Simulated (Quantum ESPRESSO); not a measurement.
# ZnS (3C polytype, cell built by hand): band edges, effective masses and transport

How do electrons and holes move in ZnS (3C polytype, cell built by hand)? Find the band edges, their curvature and the transport coefficients against doping.

Calculated with Quantum ESPRESSO 7.5; DFT PBEsol, scalar-relativistic, plane waves, GBRV ultrasoft pseudopotentials.

The experiments to compare with:

“On the Surface Hardening of Zinc Sulfide Windows by Gallium Sulfide” (2024, pmc:11595366) reports for ZnS, sphalerite (zinc blende), by powder X-ray diffraction (untreated commercial multispectral-grade CVD/HIP polycrystalline window): lattice constant a (cubic a, untreated; bracketed figure appears to be the next digit …) 5.411 Å [commercial polycrystalline ceramic window; bracketed digit ambiguous (next digit or …].

For ZnS, zincblende (literature value, sample not described, 19 K), “Electronic, vibrational, and thermodynamic properties of ZnS (zincblende and rocksalt structure)” (2009, arxiv:0911.5022) quotes earlier work: band gap (direct gap E0 at Gamma) 3.85 eV [literature value at 19 K; includes electron-phonon renormalization, which the paper puts …].

Most raw output is cut from this account.

## Step 1: The structure

It takes space group F-43m (No. 216, cubic). The conventional cell has a = 5.407 Å, b = 5.407 Å, c = 5.407 Å, α = 90.00°, β = 90.00°, γ = 90.00°. Nearest to Zn lie 4 S at 2.34 Å. Nearest to S lie 4 Zn at 2.34 Å. Farther neighbours and most contacts between anions are not listed.

## Step 2: A first look on a coarse mesh

A cheap first run: it tells metal from semiconductor and sets the mesh and the occupations of what follows.

The input, probe.in:

```
&control
   calculation = 'scf'
   prefix = 'x'
   outdir = './tmp'
   pseudo_dir = './pseudo'
   tprnfor = .true.
   tstress = .true.
   verbosity = 'high'
/
&system
   ibrav = 0
   nat = 2
   ntyp = 2
   ecutwfc = 45.0
   ecutrho = 270.0
   occupations = 'smearing'
   smearing = 'gaussian'
   degauss = 0.01
/
&electrons
   conv_thr = 1.0d-07
   mixing_beta = 0.7
   electron_maxstep = 100
/
ATOMIC_SPECIES
 Zn     65.3800  Zn.upf
 S      32.0600  S.upf
CELL_PARAMETERS angstrom
     0.000000000    2.703269000    2.703269000
     2.703269000    0.000000000    2.703269000
     2.703269000    2.703269000    0.000000000
ATOMIC_POSITIONS crystal
 Zn     0.000000000   0.000000000   0.000000000
 S      0.750000000   0.750000000   0.750000000
K_POINTS automatic
 6 6 6 0 0 0
```

Launch:

```
$ OMP_NUM_THREADS=1 mpirun -n 4 pw.x -nk 4 -in probe.in > probe.out
```

Wall time 5.7 s (4 MPI ranks of Intel Xeon at 2.70GHz, shared host); peak memory 0.08 GiB; 21 s of CPU time.

Numbers from this step:

- free energy: -6603.8084 eV
- energy per atom: -3301.9042 eV
- volume per atom: 19.75 Å³
- pressure: -2.583 GPa
- gap on the ground-state mesh: 1.960 eV

The cell starts stretched (-2.6 GPa), and the mesh shows a gap of 1.96 eV.

## Step 3: Relaxation

Band edges move by tens of meV for each per cent of volume, so cell and ions are relaxed before anything is read from the bands.

The input, relax.in:

```
&control
   calculation = 'vc-relax'
   prefix = 'x'
   outdir = './tmp'
   pseudo_dir = './pseudo'
   tprnfor = .true.
   tstress = .true.
   forc_conv_thr = 2.0d-05
   etot_conv_thr = 1.0d-07
   nstep = 40
/
&system
   ibrav = 0
   nat = 2
   ntyp = 2
   ecutwfc = 45.0
   ecutrho = 270.0
   occupations = 'fixed'
   nbnd = 15
/
&electrons
   conv_thr = 1.0d-11
   mixing_beta = 0.7
   electron_maxstep = 100
/
&ions
/
&cell
   press_conv_thr = 0.1
/
ATOMIC_SPECIES
 Zn     65.3800  Zn.upf
 S      32.0600  S.upf
CELL_PARAMETERS angstrom
     0.000000000    2.703269000    2.703269000
     2.703269000    0.000000000    2.703269000
     2.703269000    2.703269000    0.000000000
ATOMIC_POSITIONS crystal
 Zn     0.000000000   0.000000000   0.000000000
 S      0.750000000   0.750000000   0.750000000
K_POINTS automatic
 8 8 8 0 0 0
```

Launch:

```
$ OMP_NUM_THREADS=1 mpirun -n 4 pw.x -nk 4 -in relax.in > relax.out
```

It took 33 s on 4 MPI ranks; peak memory 0.08 GiB; 2.2 min of CPU time.

Step by step:

```csv
step,energy less that of the first step (eV),largest force (eV/Å),volume (Å³)
1,0.0000,0.0000,39.51
2,-0.0054,0.0000,39.05
3,-0.0088,0.0000,38.37
4,-0.0089,0.0000,38.30
5,-0.0089,0.0000,38.30
6,-0.0062,0.0000,38.30
```

```csv
"conventional cell, symmetrised",before,after,change
a (Å),5.407,5.351,-1.0 %
b (Å),5.407,5.351,-1.0 %
c (Å),5.407,5.351,-1.0 %
volume (Å³/atom),19.75,19.15,-3.1 %
```

The relaxed structure:

```
CELL_PARAMETERS angstrom
0.00000 2.67538 2.67538
2.67538 0.00000 2.67538
2.67538 2.67538 0.00000
ATOMIC_POSITIONS crystal
Zn 0.00000 0.00000 0.00000
S 0.75000 0.75000 0.75000
```

This step gave:

| Quantity | Value |
| --- | --- |
| free energy | -6603.8176 eV |
| energy per atom | -3301.9088 eV |
| volume per atom | 19.15 Å³ |
| pressure | 0.04700 GPa |
| gap on the ground-state mesh | 2.095 eV |

The cell shrank by 3.1 % in volume.

## Step 4: Ground state

The self-consistent density of the unstrained cell, on which its band runs build.

The input, scf.in:

```
&control
   calculation = 'scf'
   prefix = 'x'
   outdir = './tmp'
   pseudo_dir = './pseudo'
   tprnfor = .true.
   tstress = .true.
/
&system
   ibrav = 0
   nat = 2
   ntyp = 2
   ecutwfc = 45.0
   ecutrho = 270.0
   occupations = 'fixed'
   nbnd = 15
/
&electrons
   conv_thr = 1.0d-12
   mixing_beta = 0.7
   electron_maxstep = 100
/
ATOMIC_SPECIES
 Zn     65.3800  Zn.upf
 S      32.0600  S.upf
CELL_PARAMETERS angstrom
     0.000000000    2.675377922    2.675377922
     2.675377922    0.000000000    2.675377922
     2.675377922    2.675377922    0.000000000
ATOMIC_POSITIONS crystal
 Zn     0.000000000   0.000000000   0.000000000
 S      0.750000000   0.750000000   0.750000000
K_POINTS automatic
 8 8 8 0 0 0
```

Launch:

```
$ OMP_NUM_THREADS=1 mpirun -n 4 pw.x -nk 4 -in scf.in > scf.out
```

The job ended after 8.7 s (4 MPI ranks; peak memory 0.08 GiB).

Numbers from this step:

```
pressure : 0.04800 GPa
```

At this level the gap is 2.09 eV on the k-mesh of the self-consistent run, which can miss the band edges.

## Step 5: Bands over the whole zone

A mesh of 18×18×18 points at fixed density shows where the extrema lie and feeds the interpolation.

The input, nscf.in:

```
&control
  verbosity = 'high'
   calculation = 'nscf'
   prefix = 'x'
   outdir = './tmp'
   pseudo_dir = './pseudo'
/
&system
  nbnd = 21
   ibrav = 0
   nat = 2
   ntyp = 2
   ecutwfc = 45.0
   ecutrho = 270.0
   occupations = 'fixed'
/
&electrons
  diago_full_acc = .true.
  diago_thr_init = 1.0d-9
   conv_thr = 1.0d-12
   mixing_beta = 0.7
   electron_maxstep = 100
/
ATOMIC_SPECIES
 Zn     65.3800  Zn.upf
 S      32.0600  S.upf
CELL_PARAMETERS angstrom
     0.000000000    2.675377922    2.675377922
     2.675377922    0.000000000    2.675377922
     2.675377922    2.675377922    0.000000000
ATOMIC_POSITIONS crystal
 Zn     0.000000000   0.000000000   0.000000000
 S      0.750000000   0.750000000   0.750000000
K_POINTS automatic
 18 18 18 0 0 0
```

Launch:

```
$ OMP_NUM_THREADS=1 mpirun -n 4 pw.x -nk 4 -in nscf.in > nscf.out
```

It took 18 s on 4 MPI ranks; peak memory 0.08 GiB; 72 s of CPU time.

This step gave:

```yaml
gap_on_the_band_mesh: 2.095 eV
```

## Step 6: Bands along a path

Eigenvalues along a path through the zone show the dispersion between the points of the mesh.

A path through the symmetry points, for the eye.

bands.in, as its differences from nscf.in of step 5:

```diff
@@ -2,3 +2,3 @@
   verbosity = 'high'
-   calculation = 'nscf'
+   calculation = 'bands'
    prefix = 'x'
@@ -33,3 +33,12 @@
  S      0.750000000   0.750000000   0.750000000
-K_POINTS automatic
- 18 18 18 0 0 0
+K_POINTS crystal
+ 50
+   0.000000000  0.000000000  0.000000000 1
+  -0.062500000 -0.062500000  0.000000000 1
+  -0.125000000 -0.125000000  0.000000000 1
+  -0.187500000 -0.187500000  0.000000000 1
+  -0.250000000 -0.250000000  0.000000000 1
+  -0.312500000 -0.312500000  0.000000000 1
+  -0.375000000 -0.375000000  0.000000000 1
+  -0.437500000 -0.437500000  0.000000000 1
+      [... 42 more points cut here ...]
```

Launch:

```
$ OMP_NUM_THREADS=1 mpirun -n 4 pw.x -nk 4 -in bands.in > bands.out
```

Wall time 5.8 s (4 MPI ranks); peak memory 0.08 GiB.

Electronic bands along the path, in eV, zero at the Fermi or highest occupied level of the dense run; v1 is the highest filled band, c1 the lowest empty one:

```
    point     v3     v2     v1    c1    c2     c3     c4
        Γ   0.00   0.00   0.00  2.10  6.25   6.25   6.25
  halfway  -2.64  -1.32  -1.32  4.30  4.55   8.47   8.47
        X  -4.72  -2.36  -2.36  3.17  3.95  11.01  12.04
  halfway  -4.74  -2.77  -2.25  3.50  4.49  10.29  11.05
        U  -4.82  -3.31  -1.92  3.95  5.92   9.29   9.72
jump to K  -4.82  -3.31  -1.92  3.95  5.92   9.29   9.72
  halfway  -3.20  -1.82  -0.52  4.50  6.32   6.91   7.20
        Γ   0.00   0.00   0.00  2.10  6.25   6.25   6.25
  halfway  -2.95  -0.50  -0.50  3.44  6.86   6.89   6.89
        L  -5.56  -0.92  -0.92  3.24  6.78   6.78   8.79
  halfway  -5.11  -2.48  -1.56  4.85  5.77   7.78   8.96
        W  -4.78  -2.95  -2.87  5.55  6.10   7.79   8.02
  halfway  -4.75  -2.67  -2.63  4.08  4.78   9.63   9.88
        X  -4.72  -2.36  -2.36  3.17  3.95  11.01  12.04
```

On this path the gap is direct, 2.10 eV, with the valence top at Γ and the conduction bottom at Γ.

## Step 7: Effective masses

The curvature is taken from levels at small steps around each extremum, in 13 directions and at two step lengths.

Edit bands.in of step 6 so:

```diff
@@ -34,11 +34,11 @@
 K_POINTS crystal
- 50
+ 106
    0.000000000  0.000000000  0.000000000 1
-  -0.062500000 -0.062500000  0.000000000 1
-  -0.125000000 -0.125000000  0.000000000 1
-  -0.187500000 -0.187500000  0.000000000 1
-  -0.250000000 -0.250000000  0.000000000 1
-  -0.312500000 -0.312500000  0.000000000 1
-  -0.375000000 -0.375000000  0.000000000 1
-  -0.437500000 -0.437500000  0.000000000 1
-      [... 42 more points cut here ...]
+   0.000000000  0.003406397  0.003406397 1
+   0.003406397  0.000000000  0.003406397 1
+   0.003406397  0.003406397  0.000000000 1
+   0.002408686  0.002408686  0.004817373 1
+  -0.002408686  0.002408686  0.000000000 1
+   0.002408686  0.004817373  0.002408686 1
+  -0.002408686  0.000000000  0.002408686 1
+      [... 98 more points cut here ...]
```

Wall time 12 s (4 MPI ranks); peak memory 0.08 GiB; 45 s of CPU time.

This step gave:

* gap: 2.095 eV
* least direct gap at the extrema: 2.095 eV

Principal masses from central differences at 0.008 and 0.03 1/Å; none where several bands meet, where no mass tensor could be fitted or where the gap at the point is too small for a parabola; 0.04 and 0.08 1/Å away from Γ, extrapolated to zero step, since the plane-wave count jumps with k. Band extrema:

| band | point | k1 | k2 | k3 | valleys in the zone | degeneracy | E - E_VBM (eV) | direct gap there (eV) | m1 (m_e) | m2 (m_e) | m3 (m_e) | DOS mass of one valley (m_e) | conductivity mass (m_e) | non-parabolicity (1/eV) |
| --- | --- | --- | --- | --- | --- | --- | --- | --- | --- | --- | --- | --- | --- | --- |
| conduction | Γ | 0 | 0 | 0 | 1 | 1 | 2.095 | 2.095 | 0.167 | 0.167 | 0.167 | 0.167 | 0.167 | - |
| valence | Γ | 0 | 0 | 0 | 1 | 3 | 0 | 2.095 | - | - | - | - | - | - |

Cartesian directions of the cell. Directional masses, by row:

| band | point | branch from the edge | offset from the edge (eV) | m along 100 (m_e) | m along 010 (m_e) | m along 001 (m_e) | m along 110 (m_e) | m along 101 (m_e) | m along 011 (m_e) | m along 111 (m_e) |
| --- | --- | --- | --- | --- | --- | --- | --- | --- | --- | --- |
| conduction | Γ | 1 | 0 | 0.167 | 0.167 | 0.167 | 0.167 | 0.167 | 0.167 | 0.167 |
| valence | Γ | 1 | 0 | 0.658 | 0.658 | 0.658 | 3.41 | 3.41 | 3.41 | 1.42 |
| valence | Γ | 2 | 0 | 0.658 | 0.658 | 0.658 | 0.657 | 0.657 | 0.657 | 1.42 |
| valence | Γ | 3 | 0 | 0.182 | 0.182 | 0.182 | 0.149 | 0.149 | 0.149 | 0.14 |

Band alignment, in eV, zero at the valence-band maximum:

```
              energy (eV)
conduction Γ         2.10
   valence Γ         0.00
   valence Γ         0.00
   valence Γ         0.00
```

The refined gap is 2.095 eV, within a few meV of the value on the ground-state mesh. The valence top is threefold here, which spin–orbit coupling would split.

(Continued in part 2 of 2.)

[Launcher and loader lines and one remark on files are left out of these logs.]

[Logs are printed without paths, hosts, clocks, repeated set-up lines and the standing remarks that a program may print on its own settings, such as how far it seeks lower states.]

[Hosts, paths, dates, database ids (printed as entryN), source tags and the programs' standing remarks are cut or masked in the printed files.]
